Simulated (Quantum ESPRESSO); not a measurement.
# CaS (Oldhamite): functionals and potentials for phonons, part 4 of 4

Aim: how far do the phonons of CaS (Oldhamite) hang on the functional and the potentials?

Quantum ESPRESSO 7.5; DFT LDA, scalar-relativistic, plane waves, PseudoDojo norm-conserving pseudopotentials.

So far, mean static dielectric tensor (ions relaxed, fixed cell): step 6 (modes with the sum rule) 11.5; step 11 (PBE PseudoDojo norm-conserving, cell volume +8.2 %, cutoff 68 Ry) 12.2.

The database entry behind the starting cell differs from later determinations by our own check (0.1 to 0.3 % short, probably kX units), so it need not match the best structure at ambient conditions.

## (15) Self-consistent run for the response, PBEsol, PseudoDojo NC

Level of this step: DFT PBEsol, scalar-relativistic, plane waves, PseudoDojo norm-conserving pseudopotentials (Quantum ESPRESSO).

The input, scf.in:

```
&CONTROL
  calculation = 'scf'
  prefix      = 'x'
  outdir      = './tmp'
  pseudo_dir  = './pseudo'
  tprnfor     = .true.
  tstress     = .true.
/
&SYSTEM
  ibrav       = 0
  nat         = 2
  ntyp        = 2
  ecutwfc     = 68.0
  occupations = 'fixed'
  nbnd        = 10
/
&ELECTRONS
  conv_thr         = 1.0d-12
  mixing_beta      = 0.7
  electron_maxstep = 100
/
ATOMIC_SPECIES
 Ca     40.0780  Ca.upf
 S      32.0600  S.upf
CELL_PARAMETERS angstrom
     0.000000000    2.815695380    2.815695380
     2.815695380    0.000000000    2.815695380
     2.815695380    2.815695380    0.000000000
ATOMIC_POSITIONS crystal
 Ca     0.000000000   0.000000000   0.000000000
 S      0.500000000   0.500000000   0.500000000
K_POINTS automatic
 8 8 8 0 0 0
```

Launch:

```sh
> OMP_NUM_THREADS=1 mpirun -n 4 pw.x -nk 4 -in scf.in > scf.out
```

Output:

```text
[banners, grids, parts of the stress and lines that vanish by symmetry left out]
[banner, memory and clock lines left out]
Program PWSCF v.7.5

[...]
kinetic-energy cutoff     =      68.0000  Ry
     charge density cutoff     =     272.0000  Ry
     scf convergence threshold =      1.0E-12
[...]
Exchange-correlation= PBESOL
                           (   1   4  10   8   0   0   0)
[...]
48 Sym. Ops., with inversion, found
[...]
number of k points=    29
[...]
End of self-consistent calculation
[...]
highest occupied, lowest unoccupied level (ev):     6.3138    8.4726
!    total energy              =     -99.64455617 Ry
[...]
convergence has been achieved in  13 iterations
[...]
atom    1 type  1   force =     0.00000000    0.00000000   -0.00000000
     atom    2 type  2   force =     0.00000000    0.00000000   -0.00000000
     Total force =     0.000000     Total SCF correction =     0.000000
[...]
total   stress  (Ry/bohr**3)                   (kbar)     P=       -0.13
[...]
XML data file, charge density, pseudopotentials, collected wavefunctions
```

Run time: 11 s. Hardware: 4 MPI ranks of Intel Xeon at 2.70GHz, shared host; 43 s of CPU time.

This step gave:

* pressure: -0.01300 GPa

## (16) Zone-centre response, PBEsol, PseudoDojo NC

It starts from a fresh copy of the ground state of step 15.

The input, ph.in:

```
phonons
&INPUTPH
  prefix = 'x'
  outdir = './tmp'
  fildyn = 'g.dyn'
  tr2_ph = 1.0d-18
  epsil  = .true.
/
0.000000000000 0.000000000000 0.000000000000
```

Launch:

```sh
> OMP_NUM_THREADS=1 mpirun -n 4 ph.x -nk 4 -in ph.in > ph.out
```

Output:

```text
[banners, grids, parts of the stress and lines that vanish by symmetry left out]
[banner, memory and clock lines left out]
Program PHONON v.7.5

[...]
Exchange-correlation= PBESOL
                           (   1   4  10   8   0   0   0)
[...]
kinetic-energy cut-off    =      68.0000  Ry
     charge density cut-off    =     272.0000  Ry
     convergence threshold     =      1.0E-18
[...]
Exchange-correlation= PBESOL
                           (   1   4  10   8   0   0   0)
[...]
q = (   0.0000000   0.0000000   0.0000000 )
     49 Sym.Ops. (with q -> -q+G )
     G cutoff =  390.1290  (  22995 G-vectors)     FFT grid: ( 40, 40, 40)
     number of k points=    29
[...]
Mode symmetry, O_h (m-3m)  point group:
[...]
Dielectric constant
[...]
End of electric fields calculation
          Dielectric constant in cartesian axis
          (       5.227484769      -0.000000000       0.000000000 )
[...]
Ey  (       -0.00000        2.35270        0.00000 )
      Ez  (       -0.00000        0.00000        2.35270 )
           atom    2  S     Mean Z*:       -2.35569
      Ex  (       -2.35569        0.00000        0.00000 )
      Ey  (        0.00000       -2.35569        0.00000 )
      Ez  (        0.00000        0.00000       -2.35569 )
          Effective charges Sum: Mean:       -0.00298
[...]
Effective charges (d Force / dE) in cartesian axis with asr applied:
           atom    1  Ca    Mean Z*:        2.35419
[...]
atom    2  S     Mean Z*:       -2.35419
[...]
q = (    0.000000000   0.000000000   0.000000000 )
[...]
freq (    1) =      -0.592029 [THz] =     -19.747976 [cm-1]
     freq (    2) =      -0.592029 [THz] =     -19.747976 [cm-1]
     freq (    3) =      -0.592029 [THz] =     -19.747976 [cm-1]
     freq (    4) =       6.885790 [THz] =     229.685218 [cm-1]
     freq (    5) =       6.885790 [THz] =     229.685218 [cm-1]
     freq (    6) =       6.885790 [THz] =     229.685218 [cm-1]
[...]
Mode symmetry, O_h (m-3m)  point group:
     freq (   1-   3) =        -19.7  [cm-1]   --> T_1u G_15  G_4- I
     freq (   4-   6) =        229.7  [cm-1]   --> T_1u G_15  G_4- I
```

Elapsed: 2.2 min, on 4 MPI ranks.

Numbers from this step:

* miss of the charge sum rule: 0.002990 e
* largest acoustic frequency at the zone centre before the sum rule: -19.75 cm⁻¹
* highest optical zone-centre mode (no LO-TO term): 229.7 cm⁻¹
* lowest optical zone-centre mode: 229.7 cm⁻¹
* mean high-frequency dielectric constant: 5.228
* largest Born charge in size (third of the trace): 2.356 e

Born charge (rows field, columns displacement), before the sum rule (e), principal values of the symmetric part by kind of site:

| atom | atoms with these values | low | middle | high | mean |
| --- | --- | --- | --- | --- | --- |
| Ca1 | 1 | 2.35 | 2.35 | 2.35 | 2.35 |
| S2 | 1 | -2.36 | -2.36 | -2.36 | -2.36 |

In full for Ca1:

```
2.35 0.00 0.00
0.00 2.35 0.00
0.00 0.00 2.35
```

The acoustic modes at Γ come out as far as 19.8 cm⁻¹ from zero, where they should vanish, a sizeable error of basis and grid or of the response kernel of this functional; the Born charges miss their sum rule by 0.0030 e, which is good.

## (17) Zone-centre analysis, PBEsol, PseudoDojo NC

The input, dynmat.in:

```
&INPUT
  fildyn = 'g.dyn'
  asr    = 'simple'
  fileig = 'dynmat.eig'
  lperm  = .true.
/
```

Launch:

```sh
> dynmat.x -in dynmat.in > dynmat.out
```

Output:

```text
[banners, grids, parts of the stress and lines that vanish by symmetry left out]
[banner, memory and clock lines left out]
Program DYNMAT v.7.5

     Reading Dynamical Matrix from file g.dyn
     ...Force constants read
     ...epsilon and Z* read
     A direction for q was not specified:TO-LO splitting will be absent

     Polarizability (A^3 units)
     multiply by 0.415082 for Clausius-Mossotti correction
        15.019628   -0.000000   -0.000000
        -0.000000   15.019628    0.000000
[...]
IR activities are in (D/A)^2/amu units

# mode   [cm-1]    [THz]      IR
    1     -0.00   -0.0000    0.0000
    2      0.00    0.0000    0.0000
    3      0.00    0.0000    0.0000
    4    230.40    6.9071    7.1787
    5    230.40    6.9071    7.1787
    6    230.40    6.9071    7.1787

Electronic dielectric permittivity tensor (relative, adimensional)
[...]
... with zone-center polar mode contributions
[...]
-0.000000   11.687976   -0.000000
         0.000000   -0.000000   11.687976
```

Run time: 0.76 s. Hardware: 1 thread.

This step gave:

```
highest optical zone-centre mode (no LO-TO term) : 230.4 cm⁻¹
lowest optical zone-centre mode                  : 230.4 cm⁻¹
mean static dielectric constant                  : 11.69
```

Unit eigenvectors of the mass-weighted matrix after the sum rule; no LO-TO term. The modes at Γ (shares of kinetic energy by element, %):

```csv
mode,frequency (cm⁻¹),symmetry,Ca %,S %
1,0.0,acoustic,56,44
2,0.0,acoustic,56,44
3,0.0,acoustic,56,44
4,230.4,T1u,44,56
5,230.4,T1u,44,56
6,230.4,T1u,44,56
```

With PBEsol and PseudoDojo NC the highest optical mode lies at 230 cm⁻¹, -5.0 % from the first level, in a cell 3.8 % larger.

## (18) Check by a frozen phonon, PBEsol, PseudoDojo NC

The atoms are moved along one mode, by 0.015 Å at most in any Cartesian component, and the restoring forces give its frequency without the response code: a check of the response kernel of this functional.

The input, frozen.in:

```
&CONTROL
  calculation = 'scf'
  prefix      = 'x'
  outdir      = './tmp'
  pseudo_dir  = './pseudo'
  tprnfor     = .true.
/
&SYSTEM
  ibrav       = 0
  nat         = 2
  ntyp        = 2
  ecutwfc     = 68.0
  occupations = 'fixed'
  nbnd        = 10
/
&ELECTRONS
  conv_thr         = 1.0d-11
  mixing_beta      = 0.7
  electron_maxstep = 100
/
ATOMIC_SPECIES
 Ca     40.0780  Ca.upf
 S      32.0600  S.upf
CELL_PARAMETERS angstrom
     0.000000000    2.815695380    2.815695380
     2.815695380    0.000000000    2.815695380
     2.815695380    2.815695380    0.000000000
ATOMIC_POSITIONS crystal
 Ca    -0.002130813  -0.002130813   0.002130813
 S      0.502663640   0.502663640   0.497336360
K_POINTS automatic
 8 8 8 0 0 0
```

Launch:

```sh
> OMP_NUM_THREADS=1 mpirun -n 4 pw.x -nk 4 -in frozen.in > frozen.out
```

Output:

```text
[banners, grids, parts of the stress and lines that vanish by symmetry left out]
[banner, memory and clock lines left out]
Program PWSCF v.7.5

[...]
kinetic-energy cutoff     =      68.0000  Ry
     charge density cutoff     =     272.0000  Ry
     scf convergence threshold =      1.0E-11
[...]
Exchange-correlation= PBESOL
                           (   1   4  10   8   0   0   0)
[...]
8 Sym. Ops. (no inversion) found
[...]
number of k points=    59
[...]
c_bands:  1 eigenvalues not converged
     c_bands:  1 eigenvalues not converged
     c_bands:  1 eigenvalues not converged
     c_bands:  1 eigenvalues not converged
     c_bands:  1 eigenvalues not converged
[...]
c_bands:  1 eigenvalues not converged
     c_bands:  1 eigenvalues not converged
[...]
End of self-consistent calculation
[...]
highest occupied, lowest unoccupied level (ev):     6.3123    8.4728
!    total energy              =     -99.64446291 Ry
[...]
convergence has been achieved in  10 iterations
[...]
atom    1 type  1   force =    -0.00000000    0.00000000    0.00366174
     atom    2 type  2   force =     0.00000000   -0.00000000   -0.00366174
     Total force =     0.005178     Total SCF correction =     0.000001

     XML data file, charge density, pseudopotentials, collected wavefunctions
```

Run time: 17 s. Hardware: 4 MPI ranks.

Numbers from this step:

- gap on the k-mesh: 2.160 eV
- frequency from the forces: 230.7 cm⁻¹
- frequency from linear response: 230.4 cm⁻¹

The forces give 230.7 cm⁻¹ against 230.4 cm⁻¹ from linear response after the sum rule and 229.7 cm⁻¹ before it.

## (19) Modes along a direction of q (0 0 1)

The input, dynmat.in:

```
&INPUT
  fildyn = 'g.dyn'
  asr    = 'simple'
  fileig = 'dynmat.eig'
  q(1)   = 0.0
  q(2)   = 0.0
  q(3)   = 1.0
/
```

Launch:

```sh
> dynmat.x -in dynmat.in > dynmat.out
```

Output:

```text
[banner, memory and clock lines left out]
Program DYNMAT v.7.5

     Reading Dynamical Matrix from file g.dyn
     ...Force constants read
     ...epsilon and Z* read

     Polarizability (A^3 units)
     multiply by 0.415082 for Clausius-Mossotti correction
        15.019628   -0.000000   -0.000000
        -0.000000   15.019628    0.000000
         0.000000   -0.000000   15.019628

     IR activities are in (D/A)^2/amu units

# mode   [cm-1]    [THz]      IR
    1     -0.00   -0.0000    0.0000
    2     -0.00   -0.0000    0.0000
    3     -0.00   -0.0000    0.0000
    4    230.40    6.9071    7.1787
    5    230.40    6.9071    7.1787
    6    344.51   10.3280    7.1787
```

Run time: 0.73 s. Hardware: 1 thread.

Numbers from this step:

* highest mode moved by the LO-TO term: 344.5 cm⁻¹

Zone-centre frequencies as printed; negative means imaginary. Modes:

```csv
mode,frequency (cm⁻¹)
1,0
2,0
3,0
4,230.4
5,230.4
6,344.5
```

The field moves one mode, from 230 to 344 cm⁻¹; the others stay.

## (20) The ladder

Simple sum rule. Levels:

```csv
functional,potentials,ecutwfc (Ry),k mesh,volume (Å³/atom),pressure (GPa),gap (eV),optical mode 1 (cm⁻¹),optical mode 2 (cm⁻¹),optical mode 3 (cm⁻¹),mean ε∞,CPU time (s)
LDA,PseudoDojo norm-conserving,72,8x8x8,21.51,0,1.973,242.6,242.6,242.6,5.425,643.7
PBE,PseudoDojo norm-conserving,68,8x8x8,23.27,-0.01,2.382,215,215,215,5.001,873.9
PBEsol,PseudoDojo norm-conserving,68,8x8x8,22.32,-0.01,2.159,230.4,230.4,230.4,5.228,558
```

## (21) What came out

```yaml
space_group_after_relaxation: Fm-3m
volume_per_atom: 21.5 Å³
gap_on_the_k_mesh: 1.97 eV
highest_optical_zone_centre_mode_no_lo_to_term: 242.6 cm⁻¹
highest_mode_moved_by_the_lo_to_term: 353.1 cm⁻¹
mean_high_frequency_dielectric_constant: 5.42
largest_born_charge_in_size_third_of_the_trace: 2.36 e
mean_static_dielectric_constant: 11.5
imaginary_optical_modes_at_the_zone_centre_first_level_no_q_mesh_in_this_session: none
highest_listed_optical_mode_lda_with_pseudodojo_nc: 242.6 cm⁻¹
highest_listed_optical_mode_pbe_with_pseudodojo_nc: 215.0 cm⁻¹
highest_listed_optical_mode_pbesol_with_pseudodojo_nc: 230.4 cm⁻¹
```

What this shows: Counted from their means, the levels span 7.9 % in volume and 12.0 % in the highest listed mode. Levels with a larger cell give a softer mode. ε∞ runs from 5.001 to 5.425 over the levels. At the LDA level the optical modes of CaS (Oldhamite) at the zone centre (no LO-TO term) lie at 243 cm⁻¹. Along the directions run, the highest mode that the macroscopic field moves lies at 353 cm⁻¹. Lattice motion raises the mean dielectric constant from 5.425 to 11.50. The Born charge of S is -2.361 e against a formal charge of -2, somewhat above it. The Lyddane-Sachs-Teller relation holds: (ωLO/ωTO)² is 2.12 and ε₀/ε∞ is 2.12. These are harmonic frequencies at zero temperature: anharmonic shifts and linewidths and thermal expansion are left out.

[Host names and launcher messages were left out of these logs when they were recorded.]

[Logs are printed without paths, hosts, clocks, repeated set-up lines and the standing remarks that a program may print on its own settings, such as how far it seeks lower states.]

[Hosts, paths, dates, database ids (printed as entryN), source tags and the programs' standing remarks are cut or masked in the printed files.]
